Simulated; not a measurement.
**GaBO3 (R-3c): Be_Ga, q = 0**

Aim: the structure, spin and electronic states of Be_Ga in GaBO3 (R-3c) with charge 0. The model is a cell of 80 host atoms with 1 Ga taken out and 1 Be put in.

Main program and level: unnamed code; plane-wave PAW DFT, PBEsol and LDA; relaxation and single points of a defect supercell.

## Step 1: The structure

The cell holds 80 atoms: 15 Ga, 16 B, 48 O and 1 Be. Cell: a = 10.832 Å, b = 10.832 Å, c = 10.832 Å, α = 50.1°, β = 50.1°, γ = 50.1°. It derives from GaBO3 (space group R-3c). Nearest the centre at fractional (0.500, 0.500, 0.500): Be72 at 0.00 Å, O59 at 1.99 Å, O38 at 1.99 Å, O46 at 1.99 Å, O70 at 1.99 Å, O27 at 1.99 Å, O15 at 1.99 Å, B63 at 2.90 Å.

Screening for the image-charge correction: ε∞ = (3.90, 3.90, 3.48), ε0 = (10.39, 10.39, 11.08), computed on the host (DFPT, PBEsol).

The cell's shortest repeat is 9.2 Å.

The run is spin-polarised, with the moment locked to 1 μB.

## Step 2: Geometry, PBEsol

Each atom starts 0.05 Å or so off its site in a random direction: a symmetric start keeps its symmetry, and would miss off-centre moves and Jahn–Teller distortions. Forces are taken at the zone centre alone. The electron count is odd, so at least one spin is unpaired; this run locks the moment at 1 μB.

A first try with fixed occupations did not converge (80 cycles in all, 63 s). This run has a Fermi–Dirac width of 0.01 eV.

The input, q0_M1.relax_smeared/input.yaml:

```yaml
crystal:
  lattice:
    - [4.58490462, 2.64709591, 9.44984534]
    - [-4.58490462, 2.64709591, 9.44984534]
    - [0.0, -5.29419183, 9.44984534]
  atoms:
    - { symbol: Ga, position: [0.25, 0.25, 0.25] }
    - { symbol: Ga, position: [0.0, 0.0, 0.0] }
    - { symbol: B, position: [0.125, 0.125, 0.125] }
    - { symbol: B, position: [0.375, 0.375, 0.375] }
    - { symbol: O, position: [0.47446154, 0.27553846, 0.125] }
    - { symbol: O, position: [0.125, 0.47446154, 0.27553846] }
    - { symbol: O, position: [0.27553846, 0.125, 0.47446154] }
    - { symbol: O, position: [0.375, 0.02553846, 0.22446154] }
    - { symbol: O, position: [0.22446154, 0.375, 0.02553846] }
    - { symbol: O, position: [0.02553846, 0.22446154, 0.375] }
    - { symbol: Ga, position: [0.25, 0.25, 0.75] }
    - { symbol: Ga, position: [0.0, 0.0, 0.5] }
    - { symbol: B, position: [0.125, 0.125, 0.625] }
    - { symbol: B, position: [0.375, 0.375, 0.875] }
    - { symbol: O, position: [0.47446154, 0.27553846, 0.625] }
    - { symbol: O, position: [0.125, 0.47446154, 0.77553846] }
    - { symbol: O, position: [0.27553846, 0.125, 0.97446154] }
    - { symbol: O, position: [0.375, 0.02553846, 0.72446154] }
    - { symbol: O, position: [0.22446154, 0.375, 0.52553846] }
    - { symbol: O, position: [0.02553846, 0.22446154, 0.875] }
    - { symbol: Ga, position: [0.25, 0.75, 0.25] }
    - { symbol: Ga, position: [0.0, 0.5, 0.0] }
    - { symbol: B, position: [0.125, 0.625, 0.125] }
    - { symbol: B, position: [0.375, 0.875, 0.375] }
    - { symbol: O, position: [0.47446154, 0.77553846, 0.125] }
    - { symbol: O, position: [0.125, 0.97446154, 0.27553846] }
    - { symbol: O, position: [0.27553846, 0.625, 0.47446154] }
    - { symbol: O, position: [0.375, 0.52553846, 0.22446154] }
    - { symbol: O, position: [0.22446154, 0.875, 0.02553846] }
    - { symbol: O, position: [0.02553846, 0.72446154, 0.375] }
    - { symbol: Ga, position: [0.25, 0.75, 0.75] }
    - { symbol: Ga, position: [0.0, 0.5, 0.5] }
    - { symbol: B, position: [0.125, 0.625, 0.625] }
    - { symbol: B, position: [0.375, 0.875, 0.875] }
    - { symbol: O, position: [0.47446154, 0.77553846, 0.625] }
    - { symbol: O, position: [0.125, 0.97446154, 0.77553846] }
    - { symbol: O, position: [0.27553846, 0.625, 0.97446154] }
    - { symbol: O, position: [0.375, 0.52553846, 0.72446154] }
    - { symbol: O, position: [0.22446154, 0.875, 0.52553846] }
    - { symbol: O, position: [0.02553846, 0.72446154, 0.875] }
    - { symbol: Ga, position: [0.75, 0.25, 0.25] }
    - { symbol: Ga, position: [0.5, 0.0, 0.0] }
    - { symbol: B, position: [0.625, 0.125, 0.125] }
    - { symbol: B, position: [0.875, 0.375, 0.375] }
    - { symbol: O, position: [0.97446154, 0.27553846, 0.125] }
    - { symbol: O, position: [0.625, 0.47446154, 0.27553846] }
    - { symbol: O, position: [0.77553846, 0.125, 0.47446154] }
    - { symbol: O, position: [0.875, 0.02553846, 0.22446154] }
    - { symbol: O, position: [0.72446154, 0.375, 0.02553846] }
    - { symbol: O, position: [0.52553846, 0.22446154, 0.375] }
    - { symbol: Ga, position: [0.75, 0.25, 0.75] }
    - { symbol: Ga, position: [0.5, 0.0, 0.5] }
    - { symbol: B, position: [0.625, 0.125, 0.625] }
    - { symbol: B, position: [0.875, 0.375, 0.875] }
    - { symbol: O, position: [0.97446154, 0.27553846, 0.625] }
    - { symbol: O, position: [0.625, 0.47446154, 0.77553846] }
    - { symbol: O, position: [0.77553846, 0.125, 0.97446154] }
    - { symbol: O, position: [0.875, 0.02553846, 0.72446154] }
    - { symbol: O, position: [0.72446154, 0.375, 0.52553846] }
    - { symbol: O, position: [0.52553846, 0.22446154, 0.875] }
    - { symbol: Ga, position: [0.75, 0.75, 0.25] }
    - { symbol: Ga, position: [0.5, 0.5, 0.0] }
    - { symbol: B, position: [0.625, 0.625, 0.125] }
    - { symbol: B, position: [0.875, 0.875, 0.375] }
    - { symbol: O, position: [0.97446154, 0.77553846, 0.125] }
    - { symbol: O, position: [0.625, 0.97446154, 0.27553846] }
    - { symbol: O, position: [0.77553846, 0.625, 0.47446154] }
    - { symbol: O, position: [0.875, 0.52553846, 0.22446154] }
    - { symbol: O, position: [0.72446154, 0.875, 0.02553846] }
    - { symbol: O, position: [0.52553846, 0.72446154, 0.375] }
    - { symbol: Ga, position: [0.75, 0.75, 0.75] }
    - { symbol: Be, position: [0.5, 0.5, 0.5] }
    - { symbol: B, position: [0.625, 0.625, 0.625] }
    - { symbol: B, position: [0.875, 0.875, 0.875] }
    - { symbol: O, position: [0.97446154, 0.77553846, 0.625] }
    - { symbol: O, position: [0.625, 0.97446154, 0.77553846] }
    - { symbol: O, position: [0.77553846, 0.625, 0.97446154] }
    - { symbol: O, position: [0.875, 0.52553846, 0.72446154] }
    - { symbol: O, position: [0.72446154, 0.875, 0.52553846] }
    - { symbol: O, position: [0.52553846, 0.72446154, 0.875] }
  host:
    repeats: [2, 2, 2]
    atoms:
      - { symbol: Ga, position: [0.5, 0.5, 0.5] }
      - { symbol: Ga, position: [0.0, 0.0, 0.0] }
      # ... 8 more atoms of the perfect host
basis:
  ecutwfc: 420
  xc_grid: 2
hamiltonian:
  xc: pbesol
kpoints:
  mp_grid: { grid: [1, 1, 1] }
magnetization:
  spin_polarized: true
  initial_magnetization: 1
  spin_locking: { lock_magnetization: hard }
scf:
  occupations: { method: fermi_dirac, width: 0.01 }
  max_iter: 80
output:
  forces: true
  charged_corrections:
    epsilon: [3.9, 3.9, 3.48]
    static_epsilon: [10.39, 10.39, 11.08]
    defect_position: [0.5, 0.5, 0.5]
relax:
  f_tol: 0.02
  max_steps: 80
  random_displacement: { amplitude: 0.05, seed: 726 }
checkpoint:
  write: "../q0_M1.relax_smeared.run"
  compress: false
  write_wavefunctions: true
  write_every: 100000
```

Launch:

```sh
> dft run input.yaml --threads 4 --pin off --max-ram 6594MiB --backend cpu --events-out ev --progress --plain --runs-dir out
```

Numbers of over 12 decimals in the logs are rounded to 6 here.

The log of the run:

```text
[... repeated set-up lines and file paths are left out, and long positions are rounded to six places ...]
Engine: dft, aarch64-unknown-linux-gnu
Pseudopotentials: kind: paw
Pseudopotential: Ga, paw, valence charge 13, recommended cutoff 420 eV (normal), Ga.paw
Pseudopotential: B, paw, valence charge 3, recommended cutoff 420 eV (normal), B.paw
Pseudopotential: O, paw, valence charge 6, recommended cutoff 420 eV (normal), O.paw
Pseudopotential: Be, paw, valence charge 2, recommended cutoff 420 eV (normal), Be.paw
Functional definition: PBEsol
  exchange = pbesol_x
  correlation = pbesol_c
Crystal: 80 atoms, lattice volume = 688.139 Å³
Basis set: ecut = 420 eV, 13447 PW (Γ), exchange–correlation on 150×150×150 points (8 copies of the dense FFT grid, shifted against one another)
Bands: 347, of which v1, the nominal top of the filled ones, is band 267 counted from 1 (266 counted from 0)
Symmetry: 1 space group operations
k-points: 1
Non-local potential: Ga, projectors of the file, l = 0: 2, l = 1: 2, l = 2: 3, l = 3: 1
Non-local potential: B, projectors of the file, l = 0: 2, l = 1: 2, l = 2: 1
Non-local potential: O, projectors of the file, l = 0: 2, l = 1: 2, l = 2: 1
Non-local potential: Be, projectors of the file, l = 0: 2, l = 1: 2, l = 2: 1
PAW form: soft (Blöchl's): semilocal exchange-correlation on the pseudo side does not see the compensation charge
PAW frozen core: Ga, regenerated for the run's functional, and the local potential with it (the file was generated under x = pbe(κ = 0.804, μ = 0.219515), c = pbe(β = 0.066725))
PAW frozen core: B, regenerated for the run's functional, and the local potential with it (the file was generated under x = pbe(κ = 0.804, μ = 0.219515), c = pbe(β = 0.066725))
PAW frozen core: O, regenerated for the run's functional, and the local potential with it (the file was generated under x = pbe(κ = 0.804, μ = 0.219515), c = pbe(β = 0.066725))
PAW frozen core: Be, regenerated for the run's functional, and the local potential with it (the file was generated under x = pbe(κ = 0.804, μ = 0.219515), c = pbe(β = 0.066725))
PAW one-centre angular grid: Ga, 590 points (default); XC on 64 Gauss nodes
PAW one-centre angular grid: B, 110 points (default); XC on 64 Gauss nodes
PAW one-centre angular grid: O, 110 points (default); XC on 64 Gauss nodes
PAW one-centre angular grid: Be, 110 points (default); XC on 64 Gauss nodes
Initial density: superposition of atomic densities (chi_scale 0.1, normalization cell, long waves kept (reshape's long-wave potential 0.36 eV rms))
Starting moments: Σ|m| = 1 μB on 80 of 80 sites
Initial wavefunctions: pseudopotential atomic-orbital guess
Functional: x = pbesol(κ = 0.804, μ = 0.123457), c = pbesol(β = 0.046)
SCF iter   1: F=—  HF=-85673.563714 eV  |F-HF|=—  |Δ(HF+E_count)|=         —  Δρ=6.66e-2 (↑6.33e-2 ↓6.66e-2)  dr2=6.65e1  dr2_m=5.77e-1  M=1.000 μB ∫|m|=1.039 μB  β_m=0.30  ethr=3.10e-3  ⟨swp⟩=6.0  Hψ=2693  notcnv=0  defer=16
preconditioner: auto → Resta (q_TF=auto, 2.615 Å⁻¹)  ε∞=3.9  [insulator: Δε(μ)=0.150 eV  Ē_g=19.308 eV  σ=0.010 eV  W_gap=1.00  n_scr=210 (ndim 8)  ℏωp=32.7 eV  f_vac=0.000  D(μ)=0.11/eV (n_scr^D=0)  ε∞_Penn≈3.9]
spin=Collinear: Resta preconditioning applied to the charge; magnetization (m = ρ↑ − ρ↓) channel mixes plain (no charge-response kernel on spin).
SCF iter   2: F=—  HF=-85659.344541 eV  |F-HF|=—  |Δ(HF+E_count)|=    1.42e1  Δρ=4.47e-2 (↑4.06e-2 ↓4.47e-2)  dr2=2.84e1  dr2_m=4.53e-1  M=1.000 μB ∫|m|=1.067 μB  β_m=0.49  ethr=3.10e-3  ⟨swp⟩=2.0  Hψ=1246  notcnv=0  defer=152
SCF iter   3: F=—  HF=-85653.169554 eV  |F-HF|=—  |Δ(HF+E_count)|=    6.17e0  Δρ=3.54e-2 (↑1.93e-2 ↓3.54e-2)  dr2=1.66e1  dr2_m=8.42e-1  M=1.000 μB ∫|m|=1.130 μB  β_m=0.45  ethr=3.10e-3  ⟨swp⟩=4.0  Hψ=1099  notcnv=0  defer=152
SCF iter   4: F=—  HF=-85650.231801 eV  |F-HF|=—  |Δ(HF+E_count)|=    2.94e0  Δρ=2.31e-2 (↑6.94e-3 ↓2.31e-2)  dr2=5.87e0  dr2_m=7.01e-1  M=1.000 μB ∫|m|=1.156 μB  β_m=0.54  ethr=3.10e-3  ⟨swp⟩=2.5  Hψ=841  notcnv=0  defer=148
SCF iter   5: F=—  HF=-85649.865364 eV  |F-HF|=—  |Δ(HF+E_count)|=   3.66e-1  Δρ=1.95e-2 (↑6.28e-3 ↓1.95e-2)  dr2=4.06e0  dr2_m=4.69e-1  M=1.000 μB ∫|m|=1.144 μB  β_m=0.49  ethr=1.10e-3  ⟨swp⟩=2.5  Hψ=1290  notcnv=0  defer=142
SCF iter   6: F=—  HF=-85649.472174 eV  |F-HF|=—  |Δ(HF+E_count)|=   3.93e-1  Δρ=1.17e-2 (↑2.62e-3 ↓1.17e-2)  dr2=1.42e0  dr2_m=1.93e-1  M=1.000 μB ∫|m|=1.123 μB  β_m=0.58  ethr=7.61e-4  ⟨swp⟩=3.0  Hψ=1023  notcnv=0  defer=142
SCF iter   7: F=—  HF=-85649.534433 eV  |F-HF|=—  |Δ(HF+E_count)|=   6.23e-2  Δρ=8.45e-3 (↑2.76e-3 ↓8.45e-3)  dr2=7.94e-1  dr2_m=9.33e-2  M=1.000 μB ∫|m|=1.131 μB  β_m=0.51  ethr=2.67e-4  ⟨swp⟩=2.5  Hψ=941  notcnv=0  defer=142
SCF iter   8: F=—  HF=-85649.487623 eV  |F-HF|=—  |Δ(HF+E_count)|=   4.68e-2  Δρ=6.75e-3 (↑1.06e-3 ↓6.75e-3)  dr2=4.54e-1  dr2_m=6.89e-2  M=1.000 μB ∫|m|=1.127 μB  β_m=0.59  ethr=1.49e-4  ⟨swp⟩=2.0  Hψ=731  notcnv=0  defer=142
SCF iter   9: F=—  HF=-85649.474014 eV  |F-HF|=—  |Δ(HF+E_count)|=   1.36e-2  Δρ=4.75e-3 (↑6.03e-4 ↓4.75e-3)  dr2=2.01e-1  dr2_m=3.36e-2  M=1.000 μB ∫|m|=1.118 μB  β_m=0.52  ethr=8.51e-5  ⟨swp⟩=3.0  Hψ=800  notcnv=0  defer=142
SCF iter  10: F=—  HF=-85649.468025 eV  |F-HF|=—  |Δ(HF+E_count)|=   5.99e-3  Δρ=6.08e-3 (↑3.72e-4 ↓6.08e-3)  dr2=3.64e-1  dr2_m=5.76e-2  M=1.000 μB ∫|m|=1.130 μB  β_m=0.49  ethr=3.78e-5  ⟨swp⟩=2.5  Hψ=795  notcnv=0  defer=142
SCF iter  11: F=—  HF=-85649.463093 eV  |F-HF|=—  |Δ(HF+E_count)|=   4.93e-3  Δρ=6.60e-3 (↑2.65e-4 ↓6.60e-3)  dr2=4.22e-1  dr2_m=6.83e-2  M=1.000 μB ∫|m|=1.119 μB  β_m=0.38  ethr=3.78e-5  ⟨swp⟩=3.0  Hψ=571  notcnv=0  defer=142
SCF iter  12: F=—  HF=-85649.455496 eV  |F-HF|=—  |Δ(HF+E_count)|=   7.60e-3  Δρ=1.80e-3 (↑2.22e-4 ↓1.80e-3)  dr2=3.05e-2  dr2_m=4.98e-3  M=1.000 μB ∫|m|=1.110 μB  β_m=0.34  ethr=3.78e-5  ⟨swp⟩=1.5  Hψ=563  notcnv=0  defer=142
SCF iter  13: F=—  HF=-85649.454577 eV  |F-HF|=—  |Δ(HF+E_count)|=   9.20e-4  Δρ=1.06e-3 (↑1.50e-4 ↓1.06e-3)  dr2=1.08e-2  dr2_m=1.74e-3  M=1.000 μB ∫|m|=1.109 μB  β_m=0.38  ethr=5.72e-6  ⟨swp⟩=2.0  Hψ=557  notcnv=0  defer=142
SCF iter  14: F=—  HF=-85649.454409 eV  |F-HF|=—  |Δ(HF+E_count)|=   1.68e-4  Δρ=3.82e-4 (↑7.61e-5 ↓3.82e-4)  dr2=1.39e-3  dr2_m=2.49e-4  M=1.000 μB ∫|m|=1.110 μB  β_m=0.44  ethr=2.02e-6  ⟨swp⟩=1.0  Hψ=552  notcnv=0  defer=142
SCF iter  15: F=—  HF=-85649.455573 eV  |F-HF|=—  |Δ(HF+E_count)|=   1.16e-3  Δρ=4.15e-4 (↑4.07e-5 ↓4.15e-4)  dr2=1.59e-3  dr2_m=2.63e-4  M=1.000 μB ∫|m|=1.111 μB  β_m=0.35  ethr=2.60e-7  ⟨swp⟩=1.0  Hψ=694  notcnv=0  defer=142
[...]
relax step  10: F+E_penalty+E_count = -85652.10668237 eV  Δ(F+E_penalty+E_count) = -1.541e-2 eV  max|allowed force component| = 7.664e-2 eV/Å  Δτ_max = 0.0324 Å  (10 SCF iters, dr2 threshold 2.58e-5 eV, accepted)
relax step  11: F+E_penalty+E_count = -85652.10846681 eV  Δ(F+E_penalty+E_count) = -1.784e-3 eV  max|allowed force component| = 3.598e-2 eV/Å  Δτ_max = 0.0089 Å  (14 SCF iters, dr2 threshold 7.32e-7 eV, accepted)
SCF iter   1: F=—  HF=-85652.107868 eV  |F-HF|=—  |Δ(HF+E_count)|=         —  Δρ=1.16e-3 (↑1.93e-4 ↓1.16e-3)  dr2=1.22e-2  dr2_m=2.06e-3  M=1.000 μB ∫|m|=1.101 μB  β_m=0.30  ethr=3.75e-6  ⟨swp⟩=4.0  Hψ=1340  notcnv=0  defer=142
SCF iter   2: F=—  HF=-85652.109293 eV  |F-HF|=—  |Δ(HF+E_count)|=   1.42e-3  Δρ=3.22e-3 (↑2.13e-4 ↓3.22e-3)  dr2=9.30e-2  dr2_m=1.53e-2  M=1.000 μB ∫|m|=1.103 μB  β_m=0.19  ethr=2.28e-6  ⟨swp⟩=2.0  Hψ=804  notcnv=0  defer=142  recentre
SCF iter   3: F=—  HF=-85652.107615 eV  |F-HF|=—  |Δ(HF+E_count)|=   1.68e-3  Δρ=2.04e-4 (↑1.47e-4 ↓2.04e-4)  dr2=4.28e-4  dr2_m=4.03e-5  M=1.000 μB ∫|m|=1.101 μB  β_m=0.39  ethr=2.28e-6  ⟨swp⟩=2.0  Hψ=777  notcnv=0  defer=142
SCF iter   4: F=—  HF=-85652.107648 eV  |F-HF|=—  |Δ(HF+E_count)|=   3.32e-5  Δρ=7.66e-4 (↑6.31e-5 ↓7.66e-4)  dr2=5.31e-3  dr2_m=8.80e-4  M=1.000 μB ∫|m|=1.101 μB  β_m=0.39  ethr=8.03e-8  ⟨swp⟩=2.0  Hψ=998  notcnv=0  defer=142
SCF iter   5: F=—  HF=-85652.107543 eV  |F-HF|=—  |Δ(HF+E_count)|=   1.05e-4  Δρ=8.64e-5 (↑1.61e-5 ↓8.64e-5)  dr2=6.27e-5  dr2_m=1.09e-5  M=1.000 μB ∫|m|=1.101 μB  β_m=0.43  ethr=8.03e-8  ⟨swp⟩=2.0  Hψ=995  notcnv=0  defer=142
SCF iter   6: F=—  HF=-85652.108706 eV  |F-HF|=—  |Δ(HF+E_count)|=   1.16e-3  Δρ=2.00e-5 (↑1.07e-5 ↓2.00e-5)  dr2=2.09e-5  dr2_m=4.27e-7  M=1.000 μB ∫|m|=1.101 μB  β_m=0.63  ethr=1.18e-8  ⟨swp⟩=1.0  Hψ=552  notcnv=0  defer=142
SCF iter   7: F=—  HF=-85652.108705 eV  |F-HF|=—  |Δ(HF+E_count)|=   1.18e-6  Δρ=2.97e-5 (↑6.60e-6 ↓2.97e-5)  dr2=1.05e-5  dr2_m=1.50e-6  M=1.000 μB ∫|m|=1.101 μB  β_m=0.75  ethr=3.91e-9  ⟨swp⟩=1.0  Hψ=552  notcnv=0  defer=142
SCF iter   8: F=—  HF=-85652.108704 eV  |F-HF|=—  |Δ(HF+E_count)|=   6.13e-7  Δρ=5.22e-5 (↑3.87e-6 ↓5.22e-5)  dr2=2.57e-5  dr2_m=4.20e-6  M=1.000 μB ∫|m|=1.101 μB  β_m=0.88  ethr=1.98e-9  ⟨swp⟩=2.0  Hψ=567  notcnv=0  defer=142  recentre
SCF iter   9: F=—  HF=-85652.108703 eV  |F-HF|=—  |Δ(HF+E_count)|=   8.96e-7  Δρ=2.30e-5 (↑3.16e-6 ↓2.30e-5)  dr2=5.37e-6  dr2_m=8.15e-7  M=1.000 μB ∫|m|=1.101 μB  β_m=0.94  ethr=1.98e-9  ⟨swp⟩=2.0  Hψ=638  notcnv=0  defer=142
SCF iter  10: F=—  HF=-85652.108703 eV  |F-HF|=—  |Δ(HF+E_count)|=   8.71e-8  Δρ=3.35e-5 (↑2.12e-6 ↓3.35e-5)  dr2=1.04e-5  dr2_m=1.73e-6  M=1.000 μB ∫|m|=1.101 μB  β_m=0.97  ethr=1.01e-9  ⟨swp⟩=1.0  Hψ=552  notcnv=0  defer=142
SCF iter  11: F=—  HF=-85652.108703 eV  |F-HF|=—  |Δ(HF+E_count)|=   1.85e-7  Δρ=1.80e-5 (↑1.57e-6 ↓1.80e-5)  dr2=2.97e-6  dr2_m=5.01e-7  M=1.000 μB ∫|m|=1.101 μB  β_m=0.98  ethr=1.01e-9  ⟨swp⟩=1.0  Hψ=552  notcnv=0  defer=142
SCF iter  12: F=-85652.108703 eV  HF=-85652.108703 eV  |F-HF|=4.81e-8  |Δ(HF+E_count)|=   9.33e-8  Δρ=1.97e-6 (↑6.43e-7 ↓1.97e-6)  dr2=5.46e-8  dr2_m=5.58e-9  M=1.000 μB ∫|m|=1.101 μB  ethr=1.88e-11  ⟨swp⟩=3.0  Hψ=1798  notcnv=0
SCF 12 converged in 12 iterations: F = -85652.108703 eV  dr2 = 5.46e-8
relax step  12: F+E_penalty+E_count = -85652.10870283 eV  Δ(F+E_penalty+E_count) = -2.360e-4 eV  max|allowed force component| = 8.917e-3 eV/Å  Δτ_max = 0.0021 Å  (12 SCF iters, accepted)
NSCF: frozen V_eff on 1 k-points
the band table was solved once a step of the walk had ended and its energy, with any forces and stress, was formed, with the checks that follow a solve (2701 applications of the Hamiltonian). They found nothing against the state; [...]
SCF converged after 12 iterations
Stability checked in part: among states of this total moment the steps that led to this state did not find it unstable. No probe was made; neither looks for a lower state of another moment (fixed_total_moment; see scf.lower_state_search)
Magnetization: 1.0000 μB (267.0000 up, 266.0000 down)
Absolute magnetization: 1.1017 μB (∫|ρ↑−ρ↓|, with the PAW one-centre terms)
Spin contamination: 0.0014 ħ² per cell (⟨S²⟩ above its minimum at these occupations)
Per-site moments (μB) at R_I (Å): [(0.0010687, 0.820857), (3.2224244766118745e-5, 0.821156), (-1.4172145215175663e-5, 0.570368), [... 77 left out ...]
Free energy (F): -85652.108703 eV
Harris-Foulkes:  -85652.108703 eV  (|F-HF|=4.81e-8)
Internal energy: -85652.094840 eV  (E = F + TS)
E sigma→0 (E₀):  -85652.101771 eV
Entropy (-TS):   -0.013863 eV (-0.173 meV/atom)
Fermi energy:    7.639291 (↑ 9.494403, ↓ 7.639291) eV
--- Per-component energies (eV) ---
  E_band       = -648.148035
  E_kinetic    = 11006.708889
  E_local      = -43508.678891  (includes V_loc(G=0)·N_el)
  E_nonlocal   = 9061.430476
  E_hartree    = 18494.956615
  E_xc         = -5011.831132
  E_vxc        = -5940.552019  (∫ρ·V_xc dr)
  E_paw        = -38023.994332  (= ΣΔE_a)
  E_vpaw       = -8257.088891  (= ΣTr[D̂ρ^β])
  E_aug_tail   = 0.118936  (compensation charges beyond the density's cutoff)
  E_ewald      = -37685.688794
  E_core_change = 14.883393  (= ΣΔE_core)
  E_smearing   = -0.013863  (= −TS)
  E_closure    = -0.000000  (closes the sum)
  Σ components = -85652.108703   (vs F -85652.108703, Δ=0.00e0)
--- Forces (eV/Å), atoms counted from 1 ---
  atom   1  Ga     0.00078566     0.00164728     0.00202051
  atom   2  Ga     0.00066928    -0.00147784     0.00199655
  [... 11 atoms left out ...]
  atom  14  B     -0.00860089     0.00379202     0.00467751
  atom  15  O      0.00339608    -0.00001279    -0.00089804
  [... 11 atoms left out ...]
  atom  27  O     -0.00161140     0.00005984    -0.00297811
  [... 5 atoms left out ...]
  atom  33  B      0.00158161     0.00471836    -0.00044208
  [... 4 atoms left out ...]
  atom  38  O      0.00166319    -0.00146485     0.00290819
  [... 5 atoms left out ...]
  atom  44  B      0.00082948    -0.00606819     0.00512254
  [... 1 atom left out ...]
  atom  46  O      0.00319113     0.00069211    -0.00160495
  [... 12 atoms left out ...]
  atom  59  O      0.00063141     0.00126819     0.00284723
  [... 10 atoms left out ...]
  atom  70  O     -0.00296595    -0.00093447     0.00077305
  [... 1 atom left out ...]
  atom  72  Be     0.00100473     0.00128491     0.00222787
  [... 8 atoms left out ...]
  max |Σ_I F_I| component: 4.91e-5 eV/Å
--- Band table (eV) ---
  k-point 0 ↑: bands = ["-12.5988", "-11.9777", "-11.9104", "-11.6636", [... 339 left out ...] "20.2457", "20.3218", "20.7227", "20.7660"]
  k-point 0 ↓: bands = ["-12.5841", "-11.9672", "-11.8832", "-11.6609", [... 339 left out ...] "20.2530", "20.3289", "20.7282", "20.7710"]
--- Relaxed structure (12 steps of the walk, 12 accepted, 0 SCFs on fresh bases) ---
  F+E_penalty+E_count = -85652.10870283 eV   max|allowed force component| = 8.917e-3 eV/Å
  atoms:
    - { symbol: Ga, position: [0.250429, 0.250446, 0.250700] }
    - { symbol: Ga, position: [-0.000327, -0.000277, -5.96131419984223e-5] }
    [... 11 atoms left out ...]
    - { symbol: B, position: [0.375763, 0.377016, 0.874964] }
    - { symbol: O, position: [0.473701, 0.281513, 0.617189] }
    [... 11 atoms left out ...]
    - { symbol: O, position: [0.281487, 0.616955, 0.473996] }
    [... 5 atoms left out ...]
    - { symbol: B, position: [0.129880, 0.622241, 0.624819] }
    [... 4 atoms left out ...]
    - { symbol: O, position: [0.373069, 0.528756, 0.730838] }
    [... 5 atoms left out ...]
    - { symbol: B, position: [0.874721, 0.375740, 0.377273] }
    [... 1 atom left out ...]
    - { symbol: O, position: [0.616897, 0.473769, 0.281742] }
    [... 12 atoms left out ...]
    - { symbol: O, position: [0.730580, 0.373086, 0.528980] }
    [... 10 atoms left out ...]
    - { symbol: O, position: [0.528724, 0.730596, 0.373391] }
    [... 1 atom left out ...]
    - { symbol: Be, position: [0.473781, 0.473842, 0.474079] }
    [... 8 atoms left out ...]
```

Elapsed: 3 min, on 4 threads of Arm Neoverse V2, shared host; peak memory 1.9 GiB.

(Continued in part 2 of 3.)

[Logs are printed without paths, hosts, clocks, repeated set-up lines and the standing remarks that a program may print on its own settings, such as how far it seeks lower states.]

[Hosts, paths, dates, database ids (printed as entryN), source tags and the programs' standing remarks are cut or masked in the printed files.]

[A defect's name tells the site on which it was built; relaxed atoms can leave that site.]

[For some hosts the program warned that the k-mesh of the response run may be too coarse for force constants and the static dielectric constant; such warnings are not shown here.]
